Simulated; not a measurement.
**Collinear magnetic orders of GdSi2Ag2**

Does GdSi2Ag2 prefer parallel or opposed moments?

Main program and level: unnamed code; PBEsol with U = 6 eV on Gd f; plane-wave spin-polarised DFT, collinear, default PAW files, self-consistent single point.

The database entry behind the starting cell has ideal inner coordinates that were not refined, so it need not match the best structure at ambient conditions.

## 1. Set-up

The structure is tetragonal, space group I4/mmm (No. 139). Conventional cell: a = 4.151 Å, b = 4.151 Å, c = 10.709 Å, α = 90.00°, β = 90.00°, γ = 90.00°. Nearest to Gd lie 8 Si at 3.23 Å and 8 Ag at 3.39 Å. Nearest to Si lie 4 Ag at 2.47 Å and 1 Si at 2.68 Å and 4 Gd at 3.23 Å. Nearest to Ag lie 4 Si at 2.47 Å and 4 Ag at 2.94 Å and 4 Gd at 3.39 Å. Farther neighbours are not listed.

## 2. Order 1, typed as ferro +

The density is converged from the given moments; the state reached depends on that start.

All moments start parallel, the simplest order.

File input.yaml:

```yaml
crystal:
  lattice:
    - [-2.0755, 2.0755, 5.3545]
    - [2.0755, -2.0755, 5.3545]
    - [2.0755, 2.0755, -5.3545]
  atoms:
    - { symbol: Gd, position: [0.0, 0.0, 0.0], spin: 7.0 }
    - { symbol: Si, position: [0.375, 0.375, 0.0] }
    - { symbol: Si, position: [0.625, 0.625, 0.0] }
    - { symbol: Ag, position: [0.75, 0.25, 0.5] }
    - { symbol: Ag, position: [0.25, 0.75, 0.5] }
magnetization:
  spin_polarized: true
kpoints:
  mp_grid: { grid: [14, 14, 14] }
hamiltonian:
  xc: pbesol
  hubbard:
    sites: [{ species: Gd, l: f, u_eff: 6.0 }]
    projectors: ortho-atomic
scf:
  occupations: { method: fermi_dirac, width: 0.1 }
  lower_state_search: "off"
checkpoint:
  write: ground.run
  compress: false
  write_wavefunctions: false
  write_every: 100000
```

Launch:

```console
> dft run input.yaml --threads 4 --pin off --max-ram 8192MiB --backend cpu --events-out ev --progress --plain --runs-dir out
```

Numbers of over 12 decimals in the logs are rounded to 6 here.

What it wrote:

```text
basis.fft_grid_basis auto: the FFT boxes are laid along the combinations [[1, 0, 1], [0, 1, 1], [0, 0, 1]] of the cell's own vectors, 4.151, 4.151 and 6.106 Å long. The dense box has 30×30×45 points. Along the cell's own vectors, as sized, it would have 45×45×45, 2.25 times as many. Of the 16 symmetry operations that the crystal satisfies within crystal.symmetry.tolerance (time reversal apart; of a slab, those that k [...]
Engine: dft, aarch64-unknown-linux-gnu
Pseudopotentials: kind: paw
Pseudopotential: Gd, paw, valence charge 18, recommended cutoff 420 eV (normal), Gd.paw
Pseudopotential: Si, paw, valence charge 4, recommended cutoff 420 eV (normal), Si.paw
Pseudopotential: Ag, paw, valence charge 19, recommended cutoff 420 eV (normal), Ag.paw
Functional definition: PBEsol
  exchange = pbesol_x
  correlation = pbesol_c
Crystal: 5 atoms, lattice volume = 92.262 Å³
Basis set: ecut = 420 eV, 1765 PW (Γ), FFT grids on a1+a3, a2+a3, a3
Bands: 43, of which v1, the nominal top of the filled ones, is band 32 counted from 1 (31 counted from 0)
Symmetry: 16 space group operations
Space group: I4/mmm (ITA 139), of the structure as read, at distance tolerance 4.5e-5 Å
Magnetic group: BNS 139.531 (UNI 1191), of the structure as read, at distance tolerance 4.5e-5 Å
k-points: 244 of 2744
Non-local potential: Gd, projectors of the file, l = 0: 3, l = 1: 2, l = 2: 2, l = 3: 3
Non-local potential: Si, projectors of the file, l = 0: 2, l = 1: 2, l = 2: 2
Non-local potential: Ag, projectors of the file, l = 0: 3, l = 1: 2, l = 2: 2, l = 3: 1
PAW form: soft (Blöchl's): semilocal exchange-correlation on the pseudo side does not see the compensation charge
PAW frozen core: Gd, regenerated for the run's functional, and the local potential with it (the file was generated under x = pbe(κ = 0.804, μ = 0.219515), c = pbe(β = 0.066725))
PAW frozen core: Si, regenerated for the run's functional, and the local potential with it (the file was generated under x = pbe(κ = 0.804, μ = 0.219515), c = pbe(β = 0.066725))
PAW frozen core: Ag, regenerated for the run's functional, and the local potential with it (the file was generated under x = pbe(κ = 0.804, μ = 0.219515), c = pbe(β = 0.066725))
PAW one-centre angular grid: Gd, 590 points (default); XC on 64 Gauss nodes
PAW one-centre angular grid: Si, 110 points (default); XC on 64 Gauss nodes
PAW one-centre angular grid: Ag, 590 points (default); XC on 64 Gauss nodes
Initial density: superposition of atomic densities (chi_scale 0.1, normalization cell, long waves kept (reshape's long-wave potential 0.00 eV rms))
Starting moments: Σ|m| = 7 μB on 1 of 5 sites
Initial wavefunctions: pseudopotential atomic-orbital guess
Functional: x = pbesol(κ = 0.804, μ = 0.123457), c = pbesol(β = 0.046)
SCF iter   1: F=—  HF=-25522.028027 eV  |F-HF|=—  |Δ(HF+E_count)|=         —  Δρ=1.89e-1 (↑1.73e-1 ↓1.89e-1)  dr2=5.17e1  dr2_m=2.08e1  M=7.577 μB ∫|m|=7.910 μB  β_m=1.00  ethr=3.10e-3  ⟨swp⟩=6.2  Hψ=78563  notcnv=0
preconditioner: auto → Kerker (q_TF=auto, 2.567 Å⁻¹)  [metal: Δε(μ)=0.004 eV  Ē_g=9.143 eV  σ=0.100 eV  W_gap=0.01  n_scr=32 (ndim 8)  ℏωp=26.2 eV  f_vac=0.000  D(μ)=2.90/eV (n_scr^D=24)]
spin=Collinear: Kerker preconditioning applied to the charge; magnetization (m = ρ↑ − ρ↓) channel mixes plain (no charge-response kernel on spin).
SCF iter   2: F=—  HF=-25512.126736 eV  |F-HF|=—  |Δ(HF+E_count)|=    9.90e0  Δρ=3.76e-2 (↑2.81e-2 ↓3.76e-2)  dr2=7.19e0  dr2_m=1.73e-1  M=7.208 μB ∫|m|=7.560 μB  β_m=0.30  ethr=3.10e-3  ⟨swp⟩=3.0  Hψ=48546  notcnv=0  defer=183
SCF iter   3: F=—  HF=-25514.515476 eV  |F-HF|=—  |Δ(HF+E_count)|=    2.39e0  Δρ=1.95e-2 (↑1.42e-2 ↓1.95e-2)  dr2=1.47e0  dr2_m=9.40e-2  M=7.169 μB ∫|m|=7.475 μB  β_m=0.30  ethr=3.10e-3  ⟨swp⟩=2.6  Hψ=41079  notcnv=0  defer=232
SCF iter   4: F=—  HF=-25515.877437 eV  |F-HF|=—  |Δ(HF+E_count)|=    1.36e0  Δρ=1.20e-2 (↑1.18e-2 ↓1.20e-2)  dr2=2.33e-1  dr2_m=6.64e-2  M=7.145 μB ∫|m|=7.417 μB  β_m=0.30  ethr=2.30e-3  ⟨swp⟩=3.2  Hψ=33257  notcnv=0  defer=253
SCF iter   5: F=—  HF=-25516.551094 eV  |F-HF|=—  |Δ(HF+E_count)|=   6.74e-1  Δρ=8.42e-3 (↑8.42e-3 ↓6.56e-3)  dr2=4.47e-2  dr2_m=3.86e-2  M=7.135 μB ∫|m|=7.389 μB  β_m=0.30  ethr=3.64e-4  ⟨swp⟩=2.4  Hψ=43337  notcnv=0  defer=302
SCF iter   6: F=—  HF=-25516.865979 eV  |F-HF|=—  |Δ(HF+E_count)|=   3.15e-1  Δρ=5.30e-3 (↑5.30e-3 ↓4.82e-3)  dr2=2.44e-2  dr2_m=1.77e-2  M=7.134 μB ∫|m|=7.381 μB  β_m=0.30  ethr=6.99e-5  ⟨swp⟩=2.3  Hψ=37618  notcnv=0  defer=303
SCF iter   7: F=—  HF=-25517.026052 eV  |F-HF|=—  |Δ(HF+E_count)|=   1.60e-1  Δρ=3.52e-3 (↑3.43e-3 ↓3.52e-3)  dr2=1.48e-2  dr2_m=7.98e-3  M=7.131 μB ∫|m|=7.370 μB  β_m=0.30  ethr=3.81e-5  ⟨swp⟩=2.5  Hψ=38875  notcnv=0  defer=299
Mixer restart at iter 7: flushing history
spin-set hold released at iteration 7 (site moments contracting): the magnetisation degrees of freedom join the quasi-Newton model from the next iteration; the mixer history was flushed
SCF iter   8: F=—  HF=-25517.104272 eV  |F-HF|=—  |Δ(HF+E_count)|=   7.82e-2  Δρ=2.29e-3 (↑2.25e-3 ↓2.29e-3)  dr2=5.70e-3  dr2_m=3.58e-3  M=7.127 μB ∫|m|=7.359 μB  β_m=0.65  ethr=2.31e-5  ⟨swp⟩=2.0  Hψ=29354  notcnv=0  defer=299
SCF iter   9: F=—  HF=-25517.182663 eV  |F-HF|=—  |Δ(HF+E_count)|=   7.84e-2  Δρ=4.46e-4 (↑4.46e-4 ↓2.39e-4)  dr2=2.25e-4  dr2_m=7.40e-5  M=7.118 μB ∫|m|=7.329 μB  β_m=0.66  ethr=8.90e-6  ⟨swp⟩=2.0  Hψ=35595  notcnv=0  defer=299
SCF iter  10: F=—  HF=-25517.182665 eV  |F-HF|=—  |Δ(HF+E_count)|=   1.88e-6  Δρ=1.59e-4 (↑1.59e-4 ↓1.02e-4)  dr2=5.19e-5  dr2_m=7.92e-6  M=7.117 μB ∫|m|=7.327 μB  β_m=0.82  ethr=3.51e-7  ⟨swp⟩=2.2  Hψ=32722  notcnv=0  defer=299
SCF iter  11: F=—  HF=-25517.182674 eV  |F-HF|=—  |Δ(HF+E_count)|=   8.74e-6  Δρ=1.02e-4 (↑1.02e-4 ↓4.98e-5)  dr2=2.45e-5  dr2_m=2.22e-6  M=7.117 μB ∫|m|=7.325 μB  β_m=0.78  ethr=8.10e-8  ⟨swp⟩=2.0  Hψ=32352  notcnv=0  defer=309
SCF iter  12: F=—  HF=-25517.182668 eV  |F-HF|=—  |Δ(HF+E_count)|=   5.73e-6  Δρ=3.26e-5 (↑2.96e-5 ↓3.26e-5)  dr2=6.32e-6  dr2_m=4.58e-8  M=7.117 μB ∫|m|=7.324 μB  β_m=0.76  ethr=3.83e-8  ⟨swp⟩=2.0  Hψ=32051  notcnv=0  defer=309
SCF iter  13: F=—  HF=-25517.182667 eV  |F-HF|=—  |Δ(HF+E_count)|=   1.08e-6  Δρ=1.03e-5 (↑9.44e-6 ↓1.03e-5)  dr2=9.74e-7  dr2_m=1.46e-9  M=7.117 μB ∫|m|=7.324 μB  β_m=0.88  ethr=9.88e-9  ⟨swp⟩=2.1  Hψ=29657  notcnv=0  defer=309
iter 14 met the thresholds in force, and the SCF goes on: an eigenvalue changes by 0.76 meV, over its tolerance of 0.50 meV (output.eigenvalues, Limitations)
SCF iter  14: F=-25517.182667 eV  HF=-25517.182667 eV  |F-HF|=2.60e-8  |Δ(HF+E_count)|=   2.79e-7  Δρ=2.23e-6 (↑1.88e-6 ↓2.23e-6)  dr2=4.15e-8  dr2_m=3.18e-10  M=7.117 μB ∫|m|=7.324 μB  β_m=0.94  ethr=1.56e-10  ⟨swp⟩=1.1  Hψ=55321  notcnv=0
SCF iter  15: F=-25517.182667 eV  HF=-25517.182667 eV  |F-HF|=9.06e-10  |Δ(HF+E_count)|=   4.73e-9  Δρ=5.03e-7 (↑4.86e-7 ↓5.03e-7)  dr2=1.41e-9  dr2_m=5.61e-11  M=7.117 μB ∫|m|=7.324 μB  ethr=6.49e-11  ⟨swp⟩=1.0  Hψ=55297  notcnv=0
SCF 1 converged in 15 iterations: F = -25517.182667 eV  dr2 = 1.41e-9
  greatest PAW one-centre occupation: 1.001 electrons in one spin orbital (limit 2), on the Ag atom at site 4 (counted from 0), in its partial waves of l = 0
SCF converged after 15 iterations
an eigenvalue changed by more than its tolerance at an iteration that met the thresholds in force, so the SCF went on 1 time: the last check found none over its tolerance
Magnetization: 7.1170 μB (35.5585 up, 28.4415 down)
Absolute magnetization: 7.3249 μB (∫|ρ↑−ρ↓|, with the PAW one-centre terms)
Spin contamination: 0.0432 ħ² per cell (⟨S²⟩ above its minimum at these occupations)
Per-site moments (μB) at R_I (Å): [(7.110197, 1.330740), (-0.024814, 1.018768), (-0.024814, 1.018768), (-0.00994831, 1.018768), (-0.00994831, 1.018768)]
Free energy (F): -25517.182667 eV
Harris-Foulkes:  -25517.182667 eV  (|F-HF|=9.06e-10)
Internal energy: -25517.143240 eV  (E = F + TS)
E sigma→0 (E₀):  -25517.162954 eV
Entropy (-TS):   -0.039427 eV (-7.885 meV/atom)
Fermi energy:    14.432730 eV
--- Per-component energies (eV) ---
  E_band       = -586.877857
  E_kinetic    = 1541.397519
  E_local      = -8109.276044  (includes V_loc(G=0)·N_el)
  E_nonlocal   = 498.075974
  E_hartree    = 3623.788318
  E_xc         = -713.300783
  E_vxc        = -821.391002  (∫ρ·V_xc dr)
  E_hubbard    = 0.086649  (on-site DFT+U / exact-exchange correction)
  E_vhub       = -20.870842  (the Hubbard potential's part of the band-sum identity)
  E_paw        = -15006.800443  (= ΣΔE_a)
  E_vpaw       = -922.391780  (= ΣTr[D̂ρ^β])
  E_aug_tail   = 0.000599  (compensation charges beyond the density's cutoff)
  E_ewald      = -7352.484800
  E_core_change = 1.369770  (= ΣΔE_core)
  E_smearing   = -0.039427  (= −TS)
  E_closure    = 0.000000  (closes the sum)
  Σ components = -25517.182667   (vs F -25517.182667, Δ=0.00e0)
Occupation matrices written to <dir>
```

Wall time 61 s (4 threads of Arm Neoverse V1, shared host); peak memory 1.7 GiB.

Site moment by atom:

| atom | site moment (μB) |
| --- | --- |
| Gd1 | 7.11 |
| Si2 | -0.02 |
| Si3 | -0.02 |
| Ag4 | -0.01 |
| Ag5 | -0.01 |

The run ends ferromagnetic, with moments up to 7.11 μB.

## 3. Run 2 (antiferro q=(0,0,1/2) +−)

Wavevectors q are in fractions of the reciprocal vectors of the first cell as typed.

Opposed moments come next; the k mesh has the same density, so that energies compare.

The cell is doubled to 10 atoms to hold this order.

input.yaml, the sections that differ from step 2:

```yaml
crystal:
  lattice:
    - [-2.0755, 2.0755, 5.3545]
    - [2.0755, -2.0755, 5.3545]
    - [4.151, 4.151, -10.709]
  atoms:
    - { symbol: Gd, position: [0.0, 0.0, 0.0], spin: 7.0 }
    - { symbol: Gd, position: [0.0, 0.0, 0.5], spin: -7.0 }
    - { symbol: Si, position: [0.375, 0.375, 0.0] }
    - { symbol: Si, position: [0.375, 0.375, 0.5] }
    - { symbol: Si, position: [0.625, 0.625, 0.0] }
    - { symbol: Si, position: [0.625, 0.625, 0.5] }
    - { symbol: Ag, position: [0.75, 0.25, 0.25] }
    - { symbol: Ag, position: [0.75, 0.25, 0.75] }
    - { symbol: Ag, position: [0.25, 0.75, 0.25] }
    - { symbol: Ag, position: [0.25, 0.75, 0.75] }
kpoints:
  mp_grid: { grid: [14, 14, 7] }
# magnetization, hamiltonian, scf, checkpoint: as in step 2
```

What it wrote:

```text
[...]
Crystal: 10 atoms, lattice volume = 184.525 Å³
Basis set: ecut = 420 eV, 3575 PW (Γ), FFT grids on a1+a2+a3, a2, −a1+a2
Bands: 86, of which v1, the nominal top of the filled ones, is band 64 counted from 1 (63 counted from 0)
Symmetry: 8 space group operations
[...]
k-points: 228 of 1372
[...]
Starting moments: Σ|m| = 14 μB on 2 of 10 sites
Starting magnetic order: antiferromagnet; a translation exchanges its spin sublattices: spin-degenerate at every k-point
[...]
SCF iter   1: F=—  HF=-51044.240741 eV  |F-HF|=—  |Δ(HF+E_count)|=         —  Δρ=1.82e-1 (↑1.82e-1 ↓1.82e-1)  dr2=1.04e2  dr2_m=4.17e1  M=0.000 μB ∫|m|=15.835 μB  β_m=1.00  ethr=3.10e-3  ⟨swp⟩=5.9  Hψ=72711  notcnv=0  defer=83
[...]
SCF iter  15: F=-51034.366472 eV  HF=-51034.366472 eV  |F-HF|=2.36e-9  |Δ(HF+E_count)|=   1.62e-8  Δρ=4.86e-7 (↑4.86e-7 ↓4.86e-7)  dr2=3.56e-9  dr2_m=7.42e-11  M=0.000 μB ∫|m|=14.561 μB  ethr=7.81e-11  ⟨swp⟩=3.0  Hψ=34311  notcnv=0
SCF 1 converged in 15 iterations: F = -51034.366472 eV  dr2 = 3.56e-9
[...]
SCF converged after 15 iterations
Magnetization: 0.0000 μB (64.0000 up, 64.0000 down)
Absolute magnetization: 14.5668 μB (∫|ρ↑−ρ↓|, with the PAW one-centre terms)
[...]
Per-site moments (μB) at R_I (Å): [(7.114173, 1.330740), (-7.114173, 1.330740), (0.00308846, 1.018768), (-0.00308846, 1.018768), (0.00308846, 1.018768), (-0.00308846, 1.018768), (-2.0275881144838506e-16, 1.018768), (2.149798720885258e-16, 1.018768), (3.6592903924137494e-16, 1.018768), (-3.3949309897737274e-16, 1.018768)]
Free energy (F): -51034.366472 eV
[...]
Internal energy: -51034.287151 eV  (E = F + TS)
E sigma→0 (E₀):  -51034.326812 eV
Entropy (-TS):   -0.079321 eV (-7.932 meV/atom)
Fermi energy:    14.431526 eV
[...]
Occupation matrices written to <dir>
```

Wall time 1.7 min (4 threads); peak memory 4.7 GiB; 6.6 min of CPU time.

Site moment by atom:

```
atom  site moment (μB)
 Gd1              7.11
 Gd2             -7.11
 Si3              0.00
 Si4              0.00
 Si5              0.00
 Si6              0.00
 Ag7              0.00
 Ag8              0.00
 Ag9              0.00
Ag10              0.00
```

The run ends antiferromagnetic, with moments up to 7.11 μB, 0.114 meV an atom below the first run in free energy.

## 4. Order 3, typed as antiferro q=(1/2,1/2,1/2) +−

The density is converged from the given moments; the state reached depends on that start.

This order needs a doubled cell of 10 atoms.

This run holds the same structure in another cell (a 6.106 → 12.212 Å, b 6.106 → 10.709 Å, c 12.212 → 4.151 Å, α 140.3 → 90.0°, β 140.3 → 70.1°, γ 57.5 → 28.7°).

input.yaml, the sections that differ from step 3:

```yaml
crystal:
  lattice:
    - [-4.151, 4.151, 10.709]
    - [0.0, 0.0, 10.709]
    - [0.0, 4.151, 0.0]
  atoms:
    - { symbol: Gd, position: [0.0, 0.0, 0.0], spin: 7.0 }
    - { symbol: Gd, position: [0.5, 0.0, 0.0], spin: -7.0 }
    - { symbol: Si, position: [0.0, 0.375, 0.0] }
    - { symbol: Si, position: [0.5, 0.375, 0.0] }
    - { symbol: Si, position: [0.0, 0.625, 0.0] }
    - { symbol: Si, position: [0.5, 0.625, 0.0] }
    - { symbol: Ag, position: [0.0, 0.25, 0.5] }
    - { symbol: Ag, position: [0.5, 0.25, 0.5] }
    - { symbol: Ag, position: [0.5, 0.75, 0.5] }
    - { symbol: Ag, position: [0.0, 0.75, 0.5] }
kpoints:
  mp_grid: { grid: [7, 14, 14] }
# magnetization, hamiltonian, scf, checkpoint: as in step 3
```

What it wrote:

```text
[...]
Crystal: 10 atoms, lattice volume = 184.525 Å³
Basis set: ecut = 420 eV, 3579 PW (Γ), FFT grids on a1−a2−a3, a2, a3
Bands: 86, of which v1, the nominal top of the filled ones, is band 64 counted from 1 (63 counted from 0)
[... 1 set-up line as in the run before ...]
[...]
k-points: 144 of 1372
[...]
Starting moments: Σ|m| = 14 μB on 2 of 10 sites
[...]
Free energy (F): -51034.366570 eV
[...]
Internal energy: -51034.287057 eV  (E = F + TS)
E sigma→0 (E₀):  -51034.326814 eV
Entropy (-TS):   -0.079513 eV (-7.951 meV/atom)
Fermi energy:    14.436908 eV
[...]
Occupation matrices written to <dir>
[key lines of the parts left out:]
SCF converged after 14 iterations
Magnetization: 0.0000 μB (64.0000 up, 64.0000 down)
```

Run time: 70 s. Hardware: 4 threads; peak memory 3.2 GiB; 4.6 min of CPU time.

Site moment by atom:

```
atom  site moment (μB)
 Gd1              7.11
 Gd2             -7.11
 Si3              0.02
 Si4             -0.02
 Si5              0.02
 Si6             -0.02
 Ag7              0.00
 Ag8              0.00
 Ag9              0.00
Ag10              0.00
```

The run ends antiferromagnetic, with moments up to 7.11 μB, 0.124 meV an atom below the first run in free energy.

## 5. Start 4: antiferro q=(0,1/2,0) +−

This order needs a doubled cell of 10 atoms.

This run holds the same structure in another cell (a 12.212 → 6.106 Å, b 10.709 → 12.212 Å, c 4.151 → 6.106 Å, α 90.0 → 140.3°, β 70.1 → 140.3°, γ 28.7 → 57.5°).

input.yaml, the sections that differ from step 4:

```yaml
crystal:
  lattice:
    - [-2.0755, 2.0755, 5.3545]
    - [4.151, -4.151, 10.709]
    - [2.0755, 2.0755, -5.3545]
  atoms:
    - { symbol: Gd, position: [0.0, 0.0, 0.0], spin: 7.0 }
    - { symbol: Gd, position: [0.0, 0.5, 0.0], spin: -7.0 }
    - { symbol: Si, position: [0.375, 0.1875, 0.0] }
    - { symbol: Si, position: [0.375, 0.6875, 0.0] }
    - { symbol: Si, position: [0.625, 0.3125, 0.0] }
    - { symbol: Si, position: [0.625, 0.8125, 0.0] }
    - { symbol: Ag, position: [0.75, 0.125, 0.5] }
    - { symbol: Ag, position: [0.75, 0.625, 0.5] }
    - { symbol: Ag, position: [0.25, 0.375, 0.5] }
    - { symbol: Ag, position: [0.25, 0.875, 0.5] }
kpoints:
  mp_grid: { grid: [14, 7, 14] }
# magnetization, hamiltonian, scf, checkpoint: as in step 4
```

What it wrote:

```text
[...]
Crystal: 10 atoms, lattice volume = 184.525 Å³
Basis set: ecut = 420 eV, 3577 PW (Γ), FFT grids on a1+a3, a2+2a3, a3
Bands: 86, of which v1, the nominal top of the filled ones, is band 64 counted from 1 (63 counted from 0)
Symmetry: 4 space group operations
[...]
k-points: 372 of 1372
[...]
Starting moments: Σ|m| = 14 μB on 2 of 10 sites
[...]
Free energy (F): -51034.371540 eV
[...]
Internal energy: -51034.293031 eV  (E = F + TS)
E sigma→0 (E₀):  -51034.332285 eV
Entropy (-TS):   -0.078510 eV (-7.851 meV/atom)
Fermi energy:    14.431676 eV
[...]
Occupation matrices written to <dir>
[key lines of the parts left out:]
SCF converged after 17 iterations
Magnetization: 0.0000 μB (64.0000 up, 64.0000 down)
```

The job ended after 3.1 min (4 threads; peak memory 6.6 GiB).

The run ends antiferromagnetic, with moments up to 7.12 μB, 0.621 meV an atom below the first run in free energy.

## 6. Ranking

Lowest of the starts tried; no proof of the ground state. Ranking, by row:

```csv
typed order,final state,order kept,energy over the lowest (meV an atom),energy (meV a magnetic atom),largest moment (μB),net moment (μB a cell),atoms
"antiferro q=(0,1/2,0) +-",antiferromagnetic,yes,0,0,7.122,0,10
"antiferro q=(1/2,1/2,1/2) +-",antiferromagnetic,yes,0.497,2.485,7.114,0,10
"antiferro q=(0,0,1/2) +-",antiferromagnetic,yes,0.507,2.534,7.114,0,10
ferro +,ferromagnetic,yes,0.621,3.103,7.11,7.117,5
```

## 7. Summary of results

| Quantity | Value |
| --- | --- |
| lowest state found | antiferromagnetic (typed antiferro q=(0,1/2,0) +−) |
| largest site moment in that state | 7.12 μB |
| net moment a cell in that state | 0 μB |
| next state | antiferromagnetic, 2.49 meV a magnetic atom higher |

Of the runs that finished, the antiferromagnetic state from the start «antiferro q=(0,1/2,0) +−» lies lowest, with moments up to 7.12 μB, 2.5 meV a magnetic atom below the next, another antiferromagnetic state. The moments on Gd change by no more than 1 % between the orders, so they keep their size.

**Limits.** Only free energies at a smearing of 0.1 eV are compared; with states at the Fermi level the differences shift at zero width. Only 4 distinct collinear end states were compared; further patterns, canted and longer-period orders are not in the ranking. The cell is a database entry; whether it is the phase that this substance takes at low temperature was not checked, so the results belong to this structure alone. The program's own search for lower states was off in the run that this rests on. The 4f shell is half filled, so it carries no orbital moment to first order.

[Logs and program files are shortened in this print: banners, set-up blocks, solver, clock and traceback lines can be left out without a mark of their own.]

[Logs are printed without paths, hosts, clocks, repeated set-up lines and the standing remarks that a program may print on its own settings, such as how far it seeks lower states.]

[Hosts, paths, dates, database ids (printed as entryN), source tags and the programs' standing remarks are cut or masked in the printed files.]

[Where a cell is said to come from a database of computed structures, the database is the Materials Project.]
